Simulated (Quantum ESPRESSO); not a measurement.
# Monolayer T-ZrS2, strain +4 %: surface electronic structure, part 2 of 3

How far below the vacuum do the levels of monolayer T-ZrS2, strain +4 % lie, and where along the normal do they sit?

Quantum ESPRESSO 7.5; DFT, PBEsol, plane waves, ultrasoft GBRV pseudopotentials, scalar-relativistic.

So far: Starting point; Relaxing the atoms.

## 3. Self-consistent run

The self-consistent run comes first.

The input, scf.in:

```
&control
  calculation = 'scf'
  prefix = 'pes'
  outdir = './tmp'
  pseudo_dir = './pp'
  tprnfor = .true.
/
&system
  ibrav = 0
  nat = 3
  ntyp = 2
  ecutwfc = 40.0
  ecutrho = 200.0
  occupations = 'smearing'
  nbnd = 20
  smearing = 'fd'
  degauss = 0.00147
/
&electrons
  conv_thr = 1.8e-08
  mixing_beta = 0.3
  electron_maxstep = 120
  mixing_mode = 'local-TF'
/
ATOMIC_SPECIES
S 32.0600 s_pbesol_v1.4.uspp.F.UPF
Zr 91.2240 zr_pbesol_v1.uspp.F.UPF
CELL_PARAMETERS angstrom
 3.775198890 0.000000000 0.000000000
 -1.887599440 3.269416620 0.000000000
 0.000000000 0.000000000 17.915640470
ATOMIC_POSITIONS crystal
S 0.333333330 0.666666670 0.576623470
Zr 0.000000000 0.000000000 0.500000000
S 0.666666670 0.333333330 0.423376530
K_POINTS automatic
12 12 1 0 0 0
```

Started as:

```sh
> OMP_NUM_THREADS=1 mpirun -n 4 pw.x -nk 4 -in scf.in > scf.out
```

The program printed:

```text
[banner, memory and clock lines left out]
Program PWSCF v.7.5 starts

          URL

     Message from routine setup:
     using ibrav=0 with symmetry is DISCOURAGED, use correct ibrav instead

     G-vector sticks info

     bravais-lattice index     =            0
     lattice parameter (alat)  =       7.1341  a.u.
     unit-cell volume          =    1492.2413 (a.u.)^3
     number of atoms/cell      =            3
     number of atomic types    =            2
     number of electrons       =        24.00
     number of Kohn-Sham states=           20
     kinetic-energy cutoff     =      40.0000  Ry
     charge density cutoff     =     200.0000  Ry
     scf convergence threshold =      1.8E-08
     mixing beta               =       0.3000
     number of iterations used =            8  local-TF  mixing
     Exchange-correlation= SLA  PW   PSX  PSC
                           (   1   4  10   8   0   0   0)

     celldm(1)=   7.134092  celldm(2)=   0.000000  celldm(3)=   0.000000
     celldm(4)=   0.000000  celldm(5)=   0.000000  celldm(6)=   0.000000

     crystal axes: (cart. coord. in units of alat)
               a(1) = (   1.000000   0.000000   0.000000 )
               a(2) = (  -0.500000   0.866025   0.000000 )
               a(3) = (   0.000000   0.000000   4.745615 )

     reciprocal axes: (cart. coord. in units 2 pi/alat)
               b(1) = (  1.000000  0.577351 -0.000000 )
               b(2) = (  0.000000  1.154701  0.000000 )
               b(3) = (  0.000000 -0.000000  0.210721 )

     PseudoPot. # 1 for S  read from file:
     ./pp/s_pbesol_v1.4.uspp.F.UPF
     Pseudo is Ultrasoft + core correction, Zval =  6.0
     Generated by new atomic code, or converted to UPF format
     Using radial grid of  907 points,  6 beta functions with:
                l(1) =   0
                l(2) =   0
                l(3) =   1
                l(4) =   1
                l(5) =   2
                l(6) =   2
     Q(r) pseudized with  8 coefficients,  rinner =    1.300   1.300   1.300
                                                       1.300   1.300

     PseudoPot. # 2 for Zr read from file:
     ./pp/zr_pbesol_v1.uspp.F.UPF
     Pseudo is Ultrasoft + core correction, Zval = 12.0
     Generated by new atomic code, or converted to UPF format
     Using radial grid of  887 points,  6 beta functions with:
                l(1) =   0
                l(2) =   0
                l(3) =   1
                l(4) =   1
                l(5) =   2
                l(6) =   2
     Q(r) pseudized with  6 coefficients,  rinner =    1.200   1.200   1.200
                                                       1.200   1.200

     atomic species   valence    mass     pseudopotential
     S                 6.00    32.06000     S ( 1.00)
     Zr               12.00    91.22400     Zr( 1.00)

     12 Sym. Ops., with inversion, found

   Cartesian axes

     site n.     atom                  positions (alat units)
         1        S      tau(   1) = (  -0.0000000   0.5773500   2.7364330  )
         2        Zr     tau(   2) = (   0.0000000   0.0000000   2.3728075  )
         3        S      tau(   3) = (   0.5000000   0.2886750   2.0091820  )

     number of k points=    19  Fermi-Dirac smearing, width (Ry)=  0.0015
                       cart. coord. in units 2pi/alat
        k(    1) = (   0.0000000   0.0000000   0.0000000), wk =   0.0138889
        k(    2) = (   0.0000000   0.0962251   0.0000000), wk =   0.0833333
        k(    3) = (   0.0000000   0.1924502   0.0000000), wk =   0.0833333
        k(    4) = (   0.0000000   0.2886753   0.0000000), wk =   0.0833333
        k(    5) = (   0.0000000   0.3849004   0.0000000), wk =   0.0833333
        k(    6) = (   0.0000000   0.4811254   0.0000000), wk =   0.0833333
        k(    7) = (   0.0000000  -0.5773505   0.0000000), wk =   0.0416667
        k(    8) = (   0.0833333   0.1443376   0.0000000), wk =   0.0833333
        k(    9) = (   0.0833333   0.2405627   0.0000000), wk =   0.1666667
        k(   10) = (   0.0833333   0.3367878   0.0000000), wk =   0.1666667
        k(   11) = (   0.0833333   0.4330129   0.0000000), wk =   0.1666667
        k(   12) = (   0.0833333   0.5292380   0.0000000), wk =   0.1666667
        k(   13) = (   0.1666667   0.2886753   0.0000000), wk =   0.0833333
        k(   14) = (   0.1666667   0.3849004   0.0000000), wk =   0.1666667
        k(   15) = (   0.1666667   0.4811254   0.0000000), wk =   0.1666667
        k(   16) = (   0.1666667   0.5773505   0.0000000), wk =   0.0833333
        k(   17) = (   0.2500000   0.4330129   0.0000000), wk =   0.0833333
        k(   18) = (   0.2500000   0.5292380   0.0000000), wk =   0.1666667
        k(   19) = (   0.3333333   0.5773505   0.0000000), wk =   0.0277778

     Dense  grid:    71151 G-vectors     FFT dimensions: (  36,  36, 160)

     Smooth grid:    51011 G-vectors     FFT dimensions: (  30,  30, 144)

     Initial potential from superposition of free atoms

     starting charge      23.9980, renormalised to      24.0000

     negative rho (up, down):  5.946E-02 0.000E+00
     Starting wfcs are   21 randomized atomic wfcs

     per-process dynamical memory:    60.0 Mb

     Self-consistent Calculation

     iteration #  1     ecut=    40.00 Ry     beta= 0.30
     Davidson diagonalization with overlap
     ethr =  1.00E-02,  avg # of iterations =  5.1

     Threshold (ethr) on eigenvalues was too large:
     Diagonalizing with lowered threshold

     Davidson diagonalization with overlap
     ethr =  8.57E-04,  avg # of iterations =  1.2

     negative rho (up, down):  5.919E-02 0.000E+00

     total energy              =    -147.52022012 Ry
     estimated scf accuracy    <       0.20880792 Ry

     iteration #  2     ecut=    40.00 Ry     beta= 0.30
     Davidson diagonalization with overlap
     ethr =  8.70E-04,  avg # of iterations =  1.6

     negative rho (up, down):  5.986E-02 0.000E+00

     total energy              =    -147.47246134 Ry
     estimated scf accuracy    <       0.11394171 Ry

     iteration #  3     ecut=    40.00 Ry     beta= 0.30
     Davidson diagonalization with overlap
     ethr =  4.75E-04,  avg # of iterations =  4.2

     negative rho (up, down):  6.127E-02 0.000E+00

     total energy              =    -147.49082237 Ry
     estimated scf accuracy    <       0.01032298 Ry

     iteration #  4     ecut=    40.00 Ry     beta= 0.30
     Davidson diagonalization with overlap
     ethr =  4.30E-05,  avg # of iterations =  7.5

     negative rho (up, down):  6.278E-02 0.000E+00

     total energy              =    -147.48967025 Ry
[...]
Davidson diagonalization with overlap
     ethr =  4.38E-06,  avg # of iterations =  5.6

     negative rho (up, down):  6.210E-02 0.000E+00

     total energy              =    -147.49033099 Ry
     estimated scf accuracy    <       0.00084206 Ry

     iteration #  7     ecut=    40.00 Ry     beta= 0.30
     Davidson diagonalization with overlap
     ethr =  3.51E-06,  avg # of iterations =  7.4

     negative rho (up, down):  6.220E-02 0.000E+00

     total energy              =    -147.49048288 Ry
     estimated scf accuracy    <       0.00041219 Ry

     iteration #  8     ecut=    40.00 Ry     beta= 0.30
     Davidson diagonalization with overlap
     ethr =  1.72E-06,  avg # of iterations =  1.4

     negative rho (up, down):  6.367E-02 0.000E+00

     total energy              =    -147.49035280 Ry
     estimated scf accuracy    <       0.00054677 Ry

     iteration #  9     ecut=    40.00 Ry     beta= 0.30
     Davidson diagonalization with overlap
     ethr =  1.72E-06,  avg # of iterations =  5.5

     negative rho (up, down):  6.311E-02 0.000E+00

     total energy              =    -147.49047659 Ry
     estimated scf accuracy    <       0.00007570 Ry

     iteration # 10     ecut=    40.00 Ry     beta= 0.30
     Davidson diagonalization with overlap
     ethr =  3.15E-07,  avg # of iterations =  4.8

     negative rho (up, down):  6.268E-02 0.000E+00

     total energy              =    -147.49047690 Ry
     estimated scf accuracy    <       0.00009320 Ry

     iteration # 11     ecut=    40.00 Ry     beta= 0.30
     Davidson diagonalization with overlap
     ethr =  3.15E-07,  avg # of iterations =  8.2

     negative rho (up, down):  6.237E-02 0.000E+00

     total energy              =    -147.49048779 Ry
     estimated scf accuracy    <       0.00000187 Ry

     iteration # 12     ecut=    40.00 Ry     beta= 0.30
     Davidson diagonalization with overlap
     ethr =  7.81E-09,  avg # of iterations =  5.1

     negative rho (up, down):  6.235E-02 0.000E+00

     total energy              =    -147.49049027 Ry
     estimated scf accuracy    <       0.00000105 Ry

     iteration # 13     ecut=    40.00 Ry     beta= 0.30
     Davidson diagonalization with overlap
     ethr =  4.35E-09,  avg # of iterations =  5.0

     negative rho (up, down):  6.235E-02 0.000E+00

     total energy              =    -147.49049049 Ry
     estimated scf accuracy    <       0.00000022 Ry

     iteration # 14     ecut=    40.00 Ry     beta= 0.30
     Davidson diagonalization with overlap
     ethr =  9.11E-10,  avg # of iterations =  1.2

     negative rho (up, down):  6.237E-02 0.000E+00

     total energy              =    -147.49049045 Ry
     estimated scf accuracy    <       0.00000017 Ry

     iteration # 15     ecut=    40.00 Ry     beta= 0.30
     Davidson diagonalization with overlap
     ethr =  7.04E-10,  avg # of iterations =  2.0

     negative rho (up, down):  6.237E-02 0.000E+00

     End of self-consistent calculation

          k = 0.0000 0.0000 0.0000 (  6351 PWs)   bands (ev):

   -51.2376 -29.3186 -29.1827 -29.1827 -14.6656 -13.4049  -5.8702  -5.2104
    -5.2104  -2.9917  -2.4668  -2.4668  -0.8051  -0.8051   0.4030   3.0248
     3.0248   3.1393   3.5983   3.9077

          k = 0.0000 0.0962 0.0000 (  6359 PWs)   bands (ev):

   -51.2367 -29.3157 -29.1968 -29.1857 -14.5990 -13.4225  -5.7940  -5.3018
    -5.1636  -2.9253  -2.8278  -2.6607  -0.7097  -0.5671   0.4953   2.5709
     2.9537   3.3298   3.9217   4.2413

          k = 0.0000 0.1925 0.0000 (  6359 PWs)   bands (ev):

   -51.2343 -29.3079 -29.2351 -29.1939 -14.4136 -13.4690  -5.6047  -5.4508
    -5.0413  -3.7484  -3.0198  -2.6174  -0.6865  -0.0989   0.6977   2.1188
     2.8315   3.7931   4.3037   4.6190

          k = 0.0000 0.2887 0.0000 (  6384 PWs)   bands (ev):

   -51.2310 -29.2988 -29.2851 -29.2051 -14.1558 -13.5228  -5.6600  -5.2964
    -4.8983  -4.4768  -3.3150  -2.6202  -0.7725   0.3164   0.8648   2.1179
     2.8154   4.2949   4.7019   5.0937

          k = 0.0000 0.3849 0.0000 (  6374 PWs)   bands (ev):

   -51.2277 -29.3387 -29.2854 -29.2162 -13.9219 -13.5312  -5.9476  -5.2502
    -4.8071  -4.5389  -3.4584  -2.9233  -0.8729   0.5622   0.9151   2.6334
     2.9584   4.2977   5.2098   5.5263

          k = 0.0000 0.4811 0.0000 (  6388 PWs)   bands (ev):

   -51.2252 -29.3754 -29.2776 -29.2243 -13.8336 -13.4365  -6.3437  -5.1177
    -4.7881  -4.3434  -3.4736  -3.2564  -0.9509   0.6675   0.8612   3.1487
     3.3661   4.1022   5.0652   5.9772

          k = 0.0000-0.5774 0.0000 (  6360 PWs)   bands (ev):

   -51.2243 -29.3888 -29.2747 -29.2273 -13.8260 -13.3723  -6.5078  -4.9884
    -4.7920  -4.3387  -3.4611  -3.3533  -0.9845   0.6956   0.8132   3.2333
     3.7831   4.0353   4.8590   6.1255

          k = 0.0833 0.1443 0.0000 (  6377 PWs)   bands (ev):

   -51.2350 -29.3104 -29.2223 -29.1920 -14.4728 -13.4548  -5.6511  -5.4229
    -5.0868  -3.4492  -3.0250  -2.6523  -0.4512  -0.4415   0.6546   2.2641
     2.7325   3.6909   4.1927   4.5448

          k = 0.0833 0.2406 0.0000 (  6365 PWs)   bands (ev):

[...]
2.5507   4.1967   4.6069   5.0348

          k = 0.0833 0.3368 0.0000 (  6365 PWs)   bands (ev):

[...]
2.7122   4.6561   4.9996   5.5108

          k = 0.0833 0.4330 0.0000 (  6374 PWs)   bands (ev):

[...]
3.1921   4.5285   5.4595   5.6279

          k = 0.0833 0.5292 0.0000 (  6380 PWs)   bands (ev):

[...]
3.6474   4.3999   5.0570   6.2788

          k = 0.1667 0.2887 0.0000 (  6349 PWs)   bands (ev):

[...]
2.5277   4.7165   5.0346   5.6001

          k = 0.1667 0.3849 0.0000 (  6363 PWs)   bands (ev):

[...]
3.0630   5.1626   5.4141   6.0446

          k = 0.1667 0.4811 0.0000 (  6372 PWs)   bands (ev):

[...]
3.4449   5.0495   5.6542   6.0635

          k = 0.1667 0.5774 0.0000 (  6394 PWs)   bands (ev):

   -51.2236 -29.3705 -29.2725 -29.2605 -13.7192 -13.4284  -6.2146  -5.3553
    -4.5029  -4.3805  -4.0160  -3.4413  -0.4924   0.6822   0.7091   2.6915
     3.5036   5.0330   5.4707   6.7671

          k = 0.2500 0.4330 0.0000 (  6369 PWs)   bands (ev):

   -51.2243 -29.3485 -29.2776 -29.2658 -13.6095 -13.6035  -5.8180  -5.5103
    -4.8204  -4.2363  -4.2162  -3.2586  -0.2035   0.4700   0.7304   2.3631
     3.3560   5.5262   5.8179   6.3442

          k = 0.2500 0.5292 0.0000 (  6403 PWs)   bands (ev):

   -51.2231 -29.3500 -29.2897 -29.2711 -13.6187 -13.4996  -5.8761  -5.4870
    -4.9863  -4.1742  -4.0475  -3.5527  -0.2978   0.6405   0.7426   2.5599
     3.2325   5.7258   6.1405   6.3878

          k = 0.3333 0.5774 0.0000 (  6429 PWs)   bands (ev):

   -51.2227 -29.3239 -29.3239 -29.2700 -13.5424 -13.5424  -5.5283  -5.5283
    -5.4452  -3.9856  -3.9856  -3.7763  -0.3062   0.7400   0.7400   2.8183
     2.8183   6.4034   6.5877   6.5890

     the Fermi energy is    -1.7023 ev

!    total energy              =    -147.49049048 Ry
     estimated scf accuracy    <          8.3E-10 Ry
     smearing contrib. (-TS)   =      -0.00000000 Ry
     internal energy E=F+TS    =    -147.49049048 Ry

     The total energy is F=E-TS. E is the sum of the following terms:
     one-electron contribution =    -595.54841351 Ry
     hartree contribution      =     297.78261480 Ry
     xc contribution           =     -34.31158387 Ry
     ewald contribution        =     184.58689210 Ry

     convergence has been achieved in  15 iterations

     negative rho (up, down):  6.237E-02 0.000E+00

     Forces acting on atoms (cartesian axes, Ry/au):

     atom    1 type  1   force =     0.00000000    0.00000000    0.00162759
     atom    2 type  2   force =    -0.00000000    0.00000000    0.00000000
     atom    3 type  1   force =     0.00000000   -0.00000000   -0.00162759

     Total force =     0.002302     Total SCF correction =     0.000072

     XML data file, charge density, pseudopotentials, collected wavefunctions

                                        0.00s GPU  (     482 calls)
```

Elapsed: 46 s, on 4 MPI ranks of Arm Neoverse N1, shared host.

This step gave:

```yaml
free_energy: -2006.7104 eV
fermi_energy: -1.702 eV
gap_on_the_k_mesh: 1.482 eV
```

## 4. Planar potential and vacuum level

pp.x writes the bare plus Hartree potential and average.x takes its planar mean, whose flat part in the vacuum is the vacuum level.

The input, pp.in:

```
&inputpp
  prefix = 'pes'
  outdir = './tmp'
  filplot = 'v.dat'
  plot_num = 11
/
```

The input, average.in:

```
1
v.dat
1.0
400
3
3.779
```

Started as:

```sh
> OMP_NUM_THREADS=1 pp.x -in pp.in > pp.out
> OMP_NUM_THREADS=1 average.x < average.in > average.out
```

The program printed:

```text
[banner, memory and clock lines left out]
Program POST-PROC v.7.5 starts

          URL

     ./tmp/pes.save/

     IMPORTANT: XC functional enforced from input :
     Exchange-correlation= PBESOL
                           (   1   4  10   8   0   0   0)
     Any further DFT definition will be discarded
     Please, verify this is what you really want

     G-vector sticks info

     negative rho (up, down):  6.237E-02 0.000E+00

     Calling punch_plot, plot_num =  11
     Writing data to file  v.dat
     Message from routine chdens:
     namelist plot not found or invalid, exiting
```

Run time: 2.8 s. Hardware: 1 MPI rank.

This step gave:

```
ionisation potential, upper face                                    : 6.611 eV
upper vacuum level less the lowest empty level (Kohn–Sham affinity) : 5.128 eV
ionisation potential, lower face                                    : 6.611 eV
```

From the valence-band maximum. Planar mean, electrostatic potential against z:

z (Å), planar mean, electrostatic potential (eV) and a bar from the least value:
```
      0.0        6.6 ##############################
      0.5        6.6 ##############################
      1.0        6.6 ##############################
      1.5        6.6 ##############################
      2.0        6.6 ##############################
      2.5        6.6 ##############################
      3.0        6.6 ##############################
      3.5        6.6 ##############################
      4.0        6.6 ##############################
      4.5        6.6 ##############################
      5.0        6.6 ##############################
      5.5        6.6 ##############################
      6.0        6.4 ##############################
      6.5        5.4 ############################
      7.0        0.7 #######################
      7.5       -7.7 #############
      8.0       -6.7 ##############
      8.5      -10.7 #########
      9.0      -18.2 
      9.5       -8.9 ###########
     10.0       -7.3 #############
     10.5       -6.8 ##############
     11.0        2.1 #########################
     11.5        5.7 #############################
     12.0        6.4 ##############################
     12.5        6.6 ##############################
     13.0        6.6 ##############################
     13.5        6.6 ##############################
     14.0        6.6 ##############################
     14.5        6.6 ##############################
     15.0        6.6 ##############################
     15.5        6.6 ##############################
     16.0        6.6 ##############################
     16.5        6.6 ##############################
     17.0        6.6 ##############################
     17.5        6.6 ##############################
```

[end of part 2 of 3]

[Logs are printed without paths, hosts, clocks, repeated set-up lines and the standing remarks that a program may print on its own settings, such as how far it seeks lower states.]

[Hosts, paths, dates, database ids (printed as entryN), source tags and the programs' standing remarks are cut or masked in the printed files.]

[Maps of the electrostatic potential energy from the unnamed code leave out the sawtooth potential of an applied field or a dipole correction, so their vacuum need not be flat; work functions include it.]
